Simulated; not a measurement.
**S_i (6-fold void) (0) in a 56-atom cell of SrAl2S4 (Cccm)**

How does the lattice of SrAl2S4 (Cccm) respond to S_i (6-fold void) at charge 0, and which states lie at the filling edge? The model is a cell of 56 host atoms with 1 S put in.

Calculated with an electronic-structure code; plane-wave PAW DFT, PBEsol; relaxation and single points of a defect supercell.

### Step 1. The structure

The cell holds 57 atoms: 8 Sr, 16 Al and 33 S. Its edges and angles: a = 14.695 Å, b = 11.978 Å, c = 11.937 Å, α = 75.8°, β = 52.2°, γ = 52.0°. It derives from SrAl2S4 (space group Cccm). Nearest the centre at fractional (0.111, 0.111, 0.889): S57 at 0.00 Å, S30 at 2.94 Å, S27 at 2.94 Å, Sr3 at 2.97 Å, Sr2 at 2.97 Å, S46 at 3.04 Å, S45 at 3.04 Å, S44 at 3.21 Å.

Screening for the image-charge correction: ε∞ = (5.15, 4.65, 4.64), ε0 = (9.32, 8.46, 7.92), from a response run on this crystal (DFPT, PBEsol) at that run's own cell.

The cell's shortest repeat is 11.8 Å.

### Step 2. Relaxation, PBEsol

Random displacements of about 0.05 Å break the site symmetry at the start, so that the relaxation can reach a distorted minimum if there is one. Forces are taken at one point at (¼, ¼, ¼).

Input file q0.relax/input.yaml:

```yaml
crystal:
  lattice:
    - [0.0, 10.36681709, 10.41477452]
    - [5.91708563, 0.0, 10.41477452]
    - [5.91708563, 10.36681709, 0.0]
  atoms:
    - { symbol: Sr, position: [0.375, 0.875, 0.125] }
    - { symbol: Sr, position: [0.375, 0.875, 0.625] }
    - { symbol: Sr, position: [0.875, 0.375, 0.125] }
    - { symbol: Sr, position: [0.875, 0.375, 0.625] }
    - { symbol: Sr, position: [0.125, 0.625, 0.375] }
    - { symbol: Sr, position: [0.125, 0.625, 0.875] }
    - { symbol: Sr, position: [0.625, 0.125, 0.375] }
    - { symbol: Sr, position: [0.625, 0.125, 0.875] }
    - { symbol: Al, position: [0.11860939, 0.88139061, 0.11981368] }
    - { symbol: Al, position: [0.11860939, 0.88139061, 0.61981368] }
    - { symbol: Al, position: [0.61860939, 0.38139061, 0.11981368] }
    - { symbol: Al, position: [0.61860939, 0.38139061, 0.61981368] }
    - { symbol: Al, position: [0.38139061, 0.61860939, 0.38018632] }
    - { symbol: Al, position: [0.38139061, 0.61860939, 0.88018632] }
    - { symbol: Al, position: [0.88139061, 0.11860939, 0.38018632] }
    - { symbol: Al, position: [0.88139061, 0.11860939, 0.88018632] }
    - { symbol: Al, position: [0.36981368, 0.13018632, 0.36860939] }
    - { symbol: Al, position: [0.36981368, 0.13018632, 0.86860939] }
    - { symbol: Al, position: [0.86981368, 0.63018632, 0.36860939] }
    - { symbol: Al, position: [0.86981368, 0.63018632, 0.86860939] }
    - { symbol: Al, position: [0.13018632, 0.36981368, 0.13139061] }
    - { symbol: Al, position: [0.13018632, 0.36981368, 0.63139061] }
    - { symbol: Al, position: [0.63018632, 0.86981368, 0.13139061] }
    - { symbol: Al, position: [0.63018632, 0.86981368, 0.63139061] }
    - { symbol: S, position: [0.32363615, 0.67636385, 0.09106717] }
    - { symbol: S, position: [0.32363615, 0.67636385, 0.59106717] }
    - { symbol: S, position: [0.82363615, 0.17636385, 0.09106717] }
    - { symbol: S, position: [0.82363615, 0.17636385, 0.59106717] }
    - { symbol: S, position: [0.17636385, 0.82363615, 0.40893283] }
    - { symbol: S, position: [0.17636385, 0.82363615, 0.90893283] }
    - { symbol: S, position: [0.67636385, 0.32363615, 0.40893283] }
    - { symbol: S, position: [0.67636385, 0.32363615, 0.90893283] }
    - { symbol: S, position: [0.34106717, 0.15893283, 0.07363615] }
    - { symbol: S, position: [0.34106717, 0.15893283, 0.57363615] }
    - { symbol: S, position: [0.84106717, 0.65893283, 0.07363615] }
    - { symbol: S, position: [0.84106717, 0.65893283, 0.57363615] }
    - { symbol: S, position: [0.15893283, 0.34106717, 0.42636385] }
    - { symbol: S, position: [0.15893283, 0.34106717, 0.92636385] }
    - { symbol: S, position: [0.65893283, 0.84106717, 0.42636385] }
    - { symbol: S, position: [0.65893283, 0.84106717, 0.92636385] }
    - { symbol: S, position: [0.41743096, 0.91743096, 0.33256904] }
    - { symbol: S, position: [0.41743096, 0.91743096, 0.83256904] }
    - { symbol: S, position: [0.91743096, 0.41743096, 0.33256904] }
    - { symbol: S, position: [0.91743096, 0.41743096, 0.83256904] }
    - { symbol: S, position: [0.08256904, 0.08256904, 0.16743096] }
    - { symbol: S, position: [0.08256904, 0.08256904, 0.66743096] }
    - { symbol: S, position: [0.58256904, 0.58256904, 0.16743096] }
    - { symbol: S, position: [0.58256904, 0.58256904, 0.66743096] }
    - { symbol: S, position: [0.08256904, 0.58256904, 0.16743096] }
    - { symbol: S, position: [0.08256904, 0.58256904, 0.66743096] }
    - { symbol: S, position: [0.58256904, 0.08256904, 0.16743096] }
    - { symbol: S, position: [0.58256904, 0.08256904, 0.66743096] }
    - { symbol: S, position: [0.41743096, 0.41743096, 0.33256904] }
    - { symbol: S, position: [0.41743096, 0.41743096, 0.83256904] }
    - { symbol: S, position: [0.91743096, 0.91743096, 0.33256904] }
    - { symbol: S, position: [0.91743096, 0.91743096, 0.83256904] }
    - { symbol: S, position: [0.110877, 0.110877, 0.889123] }
  host:
    repeats: [1, 1, 1]
    atoms:
      - { symbol: Sr, position: [0.375, 0.875, 0.125] }
      - { symbol: Sr, position: [0.375, 0.875, 0.625] }
      # ... 54 more atoms of the perfect host
basis:
  ecutwfc: 420
  xc_grid: 2
hamiltonian:
  xc: pbesol
kpoints:
  mp_grid: { grid: [1, 1, 1], shift: [0.25, 0.25, 0.25] }
scf:
  occupations: { method: fixed }
  max_iter: 100
output:
  forces: true
  charged_corrections:
    epsilon: [5.15, 4.65, 4.64]
    static_epsilon: [9.32, 8.46, 7.92]
    defect_position: [0.110877, 0.110877, 0.889123]
relax:
  f_tol: 0.02
  max_steps: 80
  random_displacement: { amplitude: 0.05, seed: 676 }
checkpoint:
  write: "../q0.relax.run"
  compress: false
  write_wavefunctions: true
  write_every: 100000
```

On the command line:

```sh
$ dft run input.yaml --threads 4 --pin off --max-ram 7536MiB --backend cpu --events-out ev --progress --plain --runs-dir out
```

Numbers of over 12 decimals in the logs are rounded to 6 here.

Log:

```text
[... repeated set-up lines and file paths are left out, and long positions are rounded to six places ...]
Engine: dft, aarch64-unknown-linux-gnu
Pseudopotentials: kind: paw
Pseudopotential: Sr, paw, valence charge 10, recommended cutoff 420 eV (normal), Sr.paw
Pseudopotential: Al, paw, valence charge 3, recommended cutoff 420 eV (normal), Al.paw
Pseudopotential: S, paw, valence charge 6, recommended cutoff 420 eV (normal), S.paw
Functional definition: PBEsol
  exchange = pbesol_x
  correlation = pbesol_c
Crystal: 57 atoms, lattice volume = 1277.713 Å³
Basis set: ecut = 420 eV, 24919 PW (Γ), exchange–correlation on 200×162×160 points (8 copies of the dense FFT grid, shifted against one another)
Bands: 220, of which v1, the nominal top of the filled ones, is band 163 counted from 1 (162 counted from 0)
Symmetry: 1 space group operations
k-points: 1
Non-local potential: Sr, projectors of the file, l = 0: 3, l = 1: 2, l = 2: 2
Non-local potential: Al, projectors of the file, l = 0: 2, l = 1: 2, l = 2: 1
Non-local potential: S, projectors of the file, l = 0: 2, l = 1: 2, l = 2: 2
PAW form: soft (Blöchl's): semilocal exchange-correlation on the pseudo side does not see the compensation charge
PAW frozen core: Sr, regenerated for the run's functional, and the local potential with it (the file was generated under x = pbe(κ = 0.804, μ = 0.219515), c = pbe(β = 0.066725))
PAW frozen core: Al, regenerated for the run's functional, and the local potential with it (the file was generated under x = pbe(κ = 0.804, μ = 0.219515), c = pbe(β = 0.066725))
PAW frozen core: S, regenerated for the run's functional, and the local potential with it (the file was generated under x = pbe(κ = 0.804, μ = 0.219515), c = pbe(β = 0.066725))
PAW one-centre angular grid: Sr, 110 points (default); XC on 64 Gauss nodes
PAW one-centre angular grid: Al, 110 points (default); XC on 64 Gauss nodes
PAW one-centre angular grid: S, 110 points (default); XC on 64 Gauss nodes
Initial density: superposition of atomic densities (neutral atoms: chi_scale 0, normalization atom), corrected by the library's trained network
Initial wavefunctions: pseudopotential atomic-orbital guess
Functional: x = pbesol(κ = 0.804, μ = 0.123457), c = pbesol(β = 0.046)
SCF iter   1: F=—  HF=-65611.362933 eV  |F-HF|=—  |Δ(HF+E_count)|=         —  Δρ=7.99e-3  dr2=1.60e0  ethr=1.77e-3  ⟨swp⟩=8.0  Hψ=773  notcnv=0  defer=53
preconditioner: auto → Resta (q_TF=auto, 2.173 Å⁻¹)  ε∞=3.6  [insulator: Δε(μ)=0.051 eV  Ē_g=11.448 eV  n_scr=192 (ndim 8)  ℏωp=18.3 eV  f_vac=0.032  ε∞_Penn≈3.6]
SCF iter   2: F=—  HF=-65611.278762 eV  |F-HF|=—  |Δ(HF+E_count)|=   8.42e-2  Δρ=1.21e-2  dr2=1.77e0  ethr=4.90e-4  ⟨swp⟩=3.0  Hψ=332  notcnv=0  defer=55
SCF iter   3: F=—  HF=-65611.116611 eV  |F-HF|=—  |Δ(HF+E_count)|=   1.62e-1  Δρ=6.55e-3  dr2=5.90e-1  ethr=4.90e-4  ⟨swp⟩=2.0  Hψ=329  notcnv=0  defer=55
SCF iter   4: F=—  HF=-65611.084451 eV  |F-HF|=—  |Δ(HF+E_count)|=   3.22e-2  Δρ=5.62e-3  dr2=3.61e-1  ethr=1.81e-4  ⟨swp⟩=1.0  Hψ=168  notcnv=0  defer=54
SCF iter   5: F=—  HF=-65611.075450 eV  |F-HF|=—  |Δ(HF+E_count)|=   9.00e-3  Δρ=3.53e-3  dr2=1.41e-1  ethr=1.11e-4  ⟨swp⟩=1.0  Hψ=168  notcnv=0  defer=54
SCF iter   6: F=—  HF=-65611.073967 eV  |F-HF|=—  |Δ(HF+E_count)|=   1.48e-3  Δρ=2.98e-3  dr2=1.10e-1  ethr=4.32e-5  ⟨swp⟩=1.0  Hψ=168  notcnv=0  defer=55
SCF iter   7: F=—  HF=-65611.075293 eV  |F-HF|=—  |Δ(HF+E_count)|=   1.33e-3  Δρ=4.13e-3  dr2=1.93e-1  ethr=3.38e-5  ⟨swp⟩=2.0  Hψ=169  notcnv=0  defer=55
SCF iter   8: F=—  HF=-65611.077839 eV  |F-HF|=—  |Δ(HF+E_count)|=   2.55e-3  Δρ=5.35e-3  dr2=3.33e-1  ethr=3.38e-5  ⟨swp⟩=1.0  Hψ=168  notcnv=0  defer=54
SCF iter   9: F=—  HF=-65611.075995 eV  |F-HF|=—  |Δ(HF+E_count)|=   1.84e-3  Δρ=3.79e-3  dr2=1.74e-1  ethr=3.38e-5  ⟨swp⟩=2.0  Hψ=268  notcnv=0  defer=52
SCF iter  10: F=—  HF=-65611.071660 eV  |F-HF|=—  |Δ(HF+E_count)|=   4.34e-3  Δρ=1.61e-3  dr2=3.16e-2  ethr=3.38e-5  ⟨swp⟩=1.0  Hψ=168  notcnv=0  defer=52
SCF iter  11: F=—  HF=-65611.071022 eV  |F-HF|=—  |Δ(HF+E_count)|=   6.38e-4  Δρ=3.19e-4  dr2=1.19e-3  ethr=9.68e-6  ⟨swp⟩=1.0  Hψ=168  notcnv=0  defer=53
SCF iter  12: F=—  HF=-65611.072089 eV  |F-HF|=—  |Δ(HF+E_count)|=   1.07e-3  Δρ=1.32e-4  dr2=2.16e-4  ethr=3.65e-7  ⟨swp⟩=1.0  Hψ=220  notcnv=0  defer=53
SCF iter  13: F=-65611.072086 eV  HF=-65611.072087 eV  |F-HF|=1.19e-6  |Δ(HF+E_count)|=   1.73e-6  Δρ=1.54e-5  dr2=2.97e-6  ethr=3.07e-9  ⟨swp⟩=4.0  Hψ=632  notcnv=0
SCF 1 converged in 13 iterations: F = -65611.072086 eV  dr2 = 2.97e-6
  greatest PAW one-centre occupation: 0.986 electrons in one spin orbital (limit 2), on the Sr atom at site 5 (counted from 0), in its partial waves of l = 0
relax step   1: F+E_penalty+E_count = -65611.07208619 eV  Δ(F+E_penalty+E_count) = +0.000e0 eV  max|allowed force component| = 1.143e0 eV/Å  Δτ_max = 0.0000 Å  (13 SCF iters, dr2 threshold 1.00e-5 eV, accepted)
[... the SCF cycles and remarks between the steps are left out from here to the last step ...]
relax step   2: F+E_penalty+E_count = -65611.65408913 eV  Δ(F+E_penalty+E_count) = -5.820e-1 eV  max|allowed force component| = 4.749e-1 eV/Å  Δτ_max = 0.1551 Å  (13 SCF iters, dr2 threshold 8.17e-5 eV, accepted)
relax step   3: F+E_penalty+E_count = -65611.82328108 eV  Δ(F+E_penalty+E_count) = -1.692e-1 eV  max|allowed force component| = 1.021e-1 eV/Å  Δτ_max = 0.0973 Å  (14 SCF iters, dr2 threshold 1.41e-5 eV, accepted)
relax step   4: F+E_penalty+E_count = -65611.82983428 eV  Δ(F+E_penalty+E_count) = -6.553e-3 eV  max|allowed force component| = 8.694e-2 eV/Å  Δτ_max = 0.0880 Å  (18 SCF iters, dr2 threshold 6.52e-7 eV, accepted)
relax step   5: F+E_penalty+E_count = -65611.83630192 eV  Δ(F+E_penalty+E_count) = -6.468e-3 eV  max|allowed force component| = 2.608e-2 eV/Å  Δτ_max = 0.0379 Å  (12 SCF iters, dr2 threshold 4.72e-7 eV, accepted)
relax step   6: F+E_penalty+E_count = -65611.83705703 eV  Δ(F+E_penalty+E_count) = -7.551e-4 eV  max|allowed force component| = 2.311e-2 eV/Å  Δτ_max = 0.0068 Å  (13 SCF iters, accepted)
relax step   7: F+E_penalty+E_count = -65611.83984291 eV  Δ(F+E_penalty+E_count) = -2.786e-3 eV  max|allowed force component| = 5.756e-2 eV/Å  Δτ_max = 0.0315 Å  (15 SCF iters, accepted)
relax step   8: F+E_penalty+E_count = -65611.84593569 eV  Δ(F+E_penalty+E_count) = -6.093e-3 eV  max|allowed force component| = 1.046e-1 eV/Å  Δτ_max = 0.0325 Å  (14 SCF iters, dr2 threshold 2.60e-6 eV, accepted)
[...]
relax step  16: F+E_penalty+E_count = -65612.72935538 eV  Δ(F+E_penalty+E_count) = -1.127e-2 eV  max|allowed force component| = 1.608e-1 eV/Å  Δτ_max = 0.0616 Å  (5 SCF iters, dr2 threshold 3.32e-6 eV, accepted)
relax step  17: F+E_penalty+E_count = -65612.74042999 eV  Δ(F+E_penalty+E_count) = -1.107e-2 eV  max|allowed force component| = 6.745e-2 eV/Å  Δτ_max = 0.0743 Å  (6 SCF iters, dr2 threshold 1.83e-6 eV, accepted)
relax step  18: F+E_penalty+E_count = -65612.74419145 eV  Δ(F+E_penalty+E_count) = -3.761e-3 eV  max|allowed force component| = 2.073e-1 eV/Å  Δτ_max = 0.2000 Å  (7 SCF iters, dr2 threshold 8.01e-7 eV, accepted)
relax step  19: F+E_penalty+E_count = -65612.75615145 eV  Δ(F+E_penalty+E_count) = -1.196e-2 eV  max|allowed force component| = 6.089e-2 eV/Å  Δτ_max = 0.0258 Å  (5 SCF iters, dr2 threshold 7.56e-6 eV, accepted)
relax step  20: F+E_penalty+E_count = -65612.75378837 eV  Δ(F+E_penalty+E_count) = +2.363e-3 eV  max|allowed force component| = 1.267e-1 eV/Å  Δτ_max = 0.1807 Å  (8 SCF iters, rejected (line search))
relax step  21: F+E_penalty+E_count = -65612.76418796 eV  Δ(F+E_penalty+E_count) = -8.037e-3 eV  max|allowed force component| = 5.149e-2 eV/Å  Δτ_max = 0.0887 Å  (8 SCF iters, accepted)
relax step  22: F+E_penalty+E_count = -65612.77444088 eV  Δ(F+E_penalty+E_count) = -1.025e-2 eV  max|allowed force component| = 7.094e-2 eV/Å  Δτ_max = 0.0976 Å  (7 SCF iters, accepted)
relax step  23: F+E_penalty+E_count = -65612.79756751 eV  Δ(F+E_penalty+E_count) = -2.313e-2 eV  max|allowed force component| = 1.345e-1 eV/Å  Δτ_max = 0.1465 Å  (6 SCF iters, dr2 threshold 3.60e-6 eV, accepted)
relax step  24: F+E_penalty+E_count = -65612.84680780 eV  Δ(F+E_penalty+E_count) = -4.924e-2 eV  max|allowed force component| = 2.450e-1 eV/Å  Δτ_max = 0.1952 Å  (5 SCF iters, dr2 threshold 1.81e-5 eV, accepted)
relax step  25: F+E_penalty+E_count = -65612.94076379 eV  Δ(F+E_penalty+E_count) = -9.396e-2 eV  max|allowed force component| = 3.838e-1 eV/Å  Δτ_max = 0.1958 Å  (5 SCF iters, dr2 threshold 6.00e-5 eV, accepted)
relax step  26: F+E_penalty+E_count = -65613.10245561 eV  Δ(F+E_penalty+E_count) = -1.617e-1 eV  max|allowed force component| = 4.570e-1 eV/Å  Δτ_max = 0.1940 Å  (5 SCF iters, dr2 threshold 1.00e-4 eV, accepted)
relax step  27: F+E_penalty+E_count = -65613.15804004 eV  Δ(F+E_penalty+E_count) = -5.558e-2 eV  max|allowed force component| = 1.715e0 eV/Å  Δτ_max = 0.1944 Å  (5 SCF iters, dr2 threshold 1.00e-4 eV, accepted)
relax step  28: F+E_penalty+E_count = -65613.37278926 eV  Δ(F+E_penalty+E_count) = -2.147e-1 eV  max|allowed force component| = 6.863e-1 eV/Å  Δτ_max = 0.2000 Å  (5 SCF iters, dr2 threshold 1.00e-4 eV, accepted)
relax step  29: F+E_penalty+E_count = -65613.42899473 eV  Δ(F+E_penalty+E_count) = -5.621e-2 eV  max|allowed force component| = 4.187e-1 eV/Å  Δτ_max = 0.1937 Å  (5 SCF iters, dr2 threshold 7.54e-5 eV, accepted)
relax step  30: F+E_penalty+E_count = -65613.45995930 eV  Δ(F+E_penalty+E_count) = -3.096e-2 eV  max|allowed force component| = 4.935e-1 eV/Å  Δτ_max = 0.1223 Å  (5 SCF iters, dr2 threshold 2.81e-5 eV, accepted)
relax step  31: F+E_penalty+E_count = -65613.47785239 eV  Δ(F+E_penalty+E_count) = -1.789e-2 eV  max|allowed force component| = 8.613e-2 eV/Å  Δτ_max = 0.0350 Å  (4 SCF iters, dr2 threshold 9.07e-5 eV, accepted)
relax step  32: F+E_penalty+E_count = -65613.47932849 eV  Δ(F+E_penalty+E_count) = -1.476e-3 eV  max|allowed force component| = 2.782e-2 eV/Å  Δτ_max = 0.0296 Å  (6 SCF iters, dr2 threshold 4.64e-7 eV, accepted)
SCF iter   1: F=—  HF=-65613.478945 eV  |F-HF|=—  |Δ(HF+E_count)|=         —  Δρ=2.97e-4  dr2=1.00e-3  ethr=3.34e-6  ⟨swp⟩=6.0  Hψ=416  notcnv=0  defer=55
SCF iter   2: F=—  HF=-65613.478787 eV  |F-HF|=—  |Δ(HF+E_count)|=   1.58e-4  Δρ=1.57e-4  dr2=2.51e-4  ethr=3.07e-7  ⟨swp⟩=2.0  Hψ=327  notcnv=0  defer=55
SCF iter   3: F=—  HF=-65613.478726 eV  |F-HF|=—  |Δ(HF+E_count)|=   6.17e-5  Δρ=2.49e-5  dr2=1.10e-5  ethr=7.71e-8  ⟨swp⟩=2.0  Hψ=322  notcnv=0  defer=54
SCF iter   4: F=—  HF=-65613.479806 eV  |F-HF|=—  |Δ(HF+E_count)|=   1.08e-3  Δρ=7.47e-6  dr2=1.04e-6  ethr=3.38e-9  ⟨swp⟩=2.0  Hψ=298  notcnv=0  defer=53
SCF iter   5: F=—  HF=-65613.479806 eV  |F-HF|=—  |Δ(HF+E_count)|=   2.55e-7  Δρ=2.44e-6  dr2=1.26e-7  ethr=3.19e-10  ⟨swp⟩=2.0  Hψ=322  notcnv=0  defer=53
SCF iter   6: F=-65613.479806 eV  HF=-65613.479806 eV  |F-HF|=1.61e-8  |Δ(HF+E_count)|=   5.94e-8  Δρ=7.35e-7  dr2=1.34e-8  ethr=3.07e-11  ⟨swp⟩=4.0  Hψ=649  notcnv=0
SCF 33 converged in 6 iterations: F = -65613.479806 eV  dr2 = 1.34e-8
relax step  33: F+E_penalty+E_count = -65613.47980616 eV  Δ(F+E_penalty+E_count) = -4.777e-4 eV  max|allowed force component| = 7.718e-3 eV/Å  Δτ_max = 0.0136 Å  (6 SCF iters, accepted)
NSCF: frozen V_eff on 1 k-points
the band table was solved once a step of the walk had ended and its energy, with any forces and stress, was formed, with the checks that follow a solve (1238 applications of the Hamiltonian). They found nothing against the state; [...]
SCF converged after 6 iterations
Free energy (F): -65613.479806 eV
Harris-Foulkes:  -65613.479806 eV  (|F-HF|=1.61e-8)
Internal energy: -65613.479806 eV  (E = F + TS)
E sigma→0 (E₀):  -65613.479806 eV
Fermi energy:    5.068925 eV
--- Per-component energies (eV) ---
  E_band       = -938.573784
  E_kinetic    = 5900.423387
  E_local      = -10299.922512  (includes V_loc(G=0)·N_el)
  E_nonlocal   = 2733.150581
  E_hartree    = 2980.592748
  E_xc         = -5201.675112
  E_vxc        = -4675.669896  (∫ρ·V_xc dr)
  E_paw        = -47712.199924  (= ΣΔE_a)
  E_vpaw       = -557.740102  (= ΣTr[D̂ρ^β])
  E_aug_tail   = 0.000001  (compensation charges beyond the density's cutoff)
  E_ewald      = -14017.274306
  E_core_change = 3.425331  (= ΣΔE_core)
  E_smearing   = -0.000000  (= −TS)
  E_closure    = 0.000000  (closes the sum)
  Σ components = -65613.479806   (vs F -65613.479806, Δ=0.00e0)
--- Forces (eV/Å), atoms counted from 1 ---
  atom   1  Sr     0.00224975    -0.00324369    -0.00314389
  atom   2  Sr    -0.00083652    -0.00345809    -0.00073636
  atom   3  Sr    -0.00276312    -0.00408726    -0.00325454
  [... 12 atoms left out ...]
  atom  16  Al    -0.00001231     0.00385224     0.00184709
  [... 10 atoms left out ...]
  atom  27  S     -0.00212164    -0.00145818     0.00345466
  [... 2 atoms left out ...]
  atom  30  S     -0.00389271     0.00222657    -0.00308156
  [... 11 atoms left out ...]
  atom  42  S     -0.00752048     0.00202296    -0.00068996
  [... 1 atom left out ...]
  atom  44  S     -0.00771879     0.00093561    -0.00066064
  atom  45  S      0.00143902     0.00255630     0.00437094
  atom  46  S      0.00635549     0.00041939     0.00142296
  [... 10 atoms left out ...]
  atom  57  S     -0.00171265    -0.00287627    -0.00253285
  max |Σ_I F_I| component: 2.49e-5 eV/Å
--- Band table (eV) ---
  k-point 0: bands = ["-28.9653", "-28.9505", "-28.8615", "-28.8513", [... 212 left out ...] "10.8808", "10.9255", "10.9892", "11.0162"]
--- Relaxed structure (33 steps of the walk, 32 accepted, 0 SCFs on fresh bases) ---
  F+E_penalty+E_count = -65613.47980616 eV   max|allowed force component| = 7.718e-3 eV/Å
  atoms:
    - { symbol: Sr, position: [0.388582, 0.863287, 0.112594] }
    - { symbol: Sr, position: [0.379186, 0.873902, 0.618216] }
    - { symbol: Sr, position: [0.864391, 0.388087, 0.124668] }
    [... 12 atoms left out ...]
    - { symbol: Al, position: [0.879380, 0.120199, 0.874382] }
    [... 10 atoms left out ...]
    - { symbol: S, position: [0.821435, 0.176462, 0.085781] }
    [... 2 atoms left out ...]
    - { symbol: S, position: [0.177660, 0.814548, 0.894115] }
    [... 11 atoms left out ...]
    - { symbol: S, position: [0.434147, 0.909492, 0.816308] }
    [... 1 atom left out ...]
    - { symbol: S, position: [0.914761, 0.421014, 0.827126] }
    - { symbol: S, position: [0.078357, 0.096339, 0.253303] }
    - { symbol: S, position: [0.082891, 0.081410, 0.661934] }
    [... 10 atoms left out ...]
    - { symbol: S, position: [0.100665, 0.079483, 1.066573] }
```

Wall time 5.5 min (4 threads of Arm Neoverse V1, shared host); peak memory 1.9 GiB; 21 min of CPU time.

The steps of the relaxation (22 of 33):

```csv
step,energy less that of the first step (eV),largest force component (eV/Å)
1,0.0000,1.1434
3,-0.7512,0.1021
4,-0.7577,0.0869
6,-0.7650,0.0231
7,-0.7678,0.0576
9,-0.8218,0.2714
10,-0.8479,0.3819
12,-1.2004,1.4068
13,-1.5603,0.4763
15,-1.6460,0.2164
16,-1.6573,0.1608
18,-1.6721,0.2073
19,-1.6841,0.0609
21,-1.6921,0.0515
22,-1.7024,0.0709
24,-1.7747,0.2450
25,-1.8687,0.3838
27,-2.0860,1.7147
28,-2.3007,0.6863
30,-2.3879,0.4935
31,-2.4058,0.0861
33,-2.4077,0.0077
```

Relaxation step 20 was tried and not accepted.

The atoms that moved most (Å, from the sites as typed, ahead of the random displacement, the mean shift of all atoms taken out):

```csv
atom,dx,dy,dz,length
S57,0.870,1.735,-0.437,1.990
S45,0.595,0.848,0.096,1.041
Al9,-0.108,-0.194,-0.079,0.236
S30,-0.136,-0.139,-0.084,0.212
Al15,0.074,0.109,-0.117,0.176
S43,0.077,-0.124,0.085,0.169
S28,0.106,0.048,-0.118,0.165
S42,-0.138,0.006,0.088,0.163
```

The largest force component ends at 0.0077 eV/Å, within the tolerance of 0.02 eV/Å. The energy fell by 2.41 eV, counted from the randomly displaced start.

Neighbours of S57 at the end:

```csv
atom,distance (Å)
S45,2.088
Al9,2.246
Sr3,2.947
Al15,3.128
S42,3.135
S27,3.368
S30,3.392
S38,3.513
Al18,3.534
```

Among the atoms that came to bonding distance: S45–S57 2.09 Å (from 3.04).

(Continued in part 2 of 2.)

[Logs are printed without paths, hosts, clocks, repeated set-up lines and the standing remarks that a program may print on its own settings, such as how far it seeks lower states.]

[Hosts, paths, dates, database ids (printed as entryN), source tags and the programs' standing remarks are cut or masked in the printed files.]

[A defect's name tells the site on which it was built; relaxed atoms can leave that site.]

[For some hosts the program warned that the k-mesh of the response run may be too coarse for force constants and the static dielectric constant; such warnings are not shown here.]
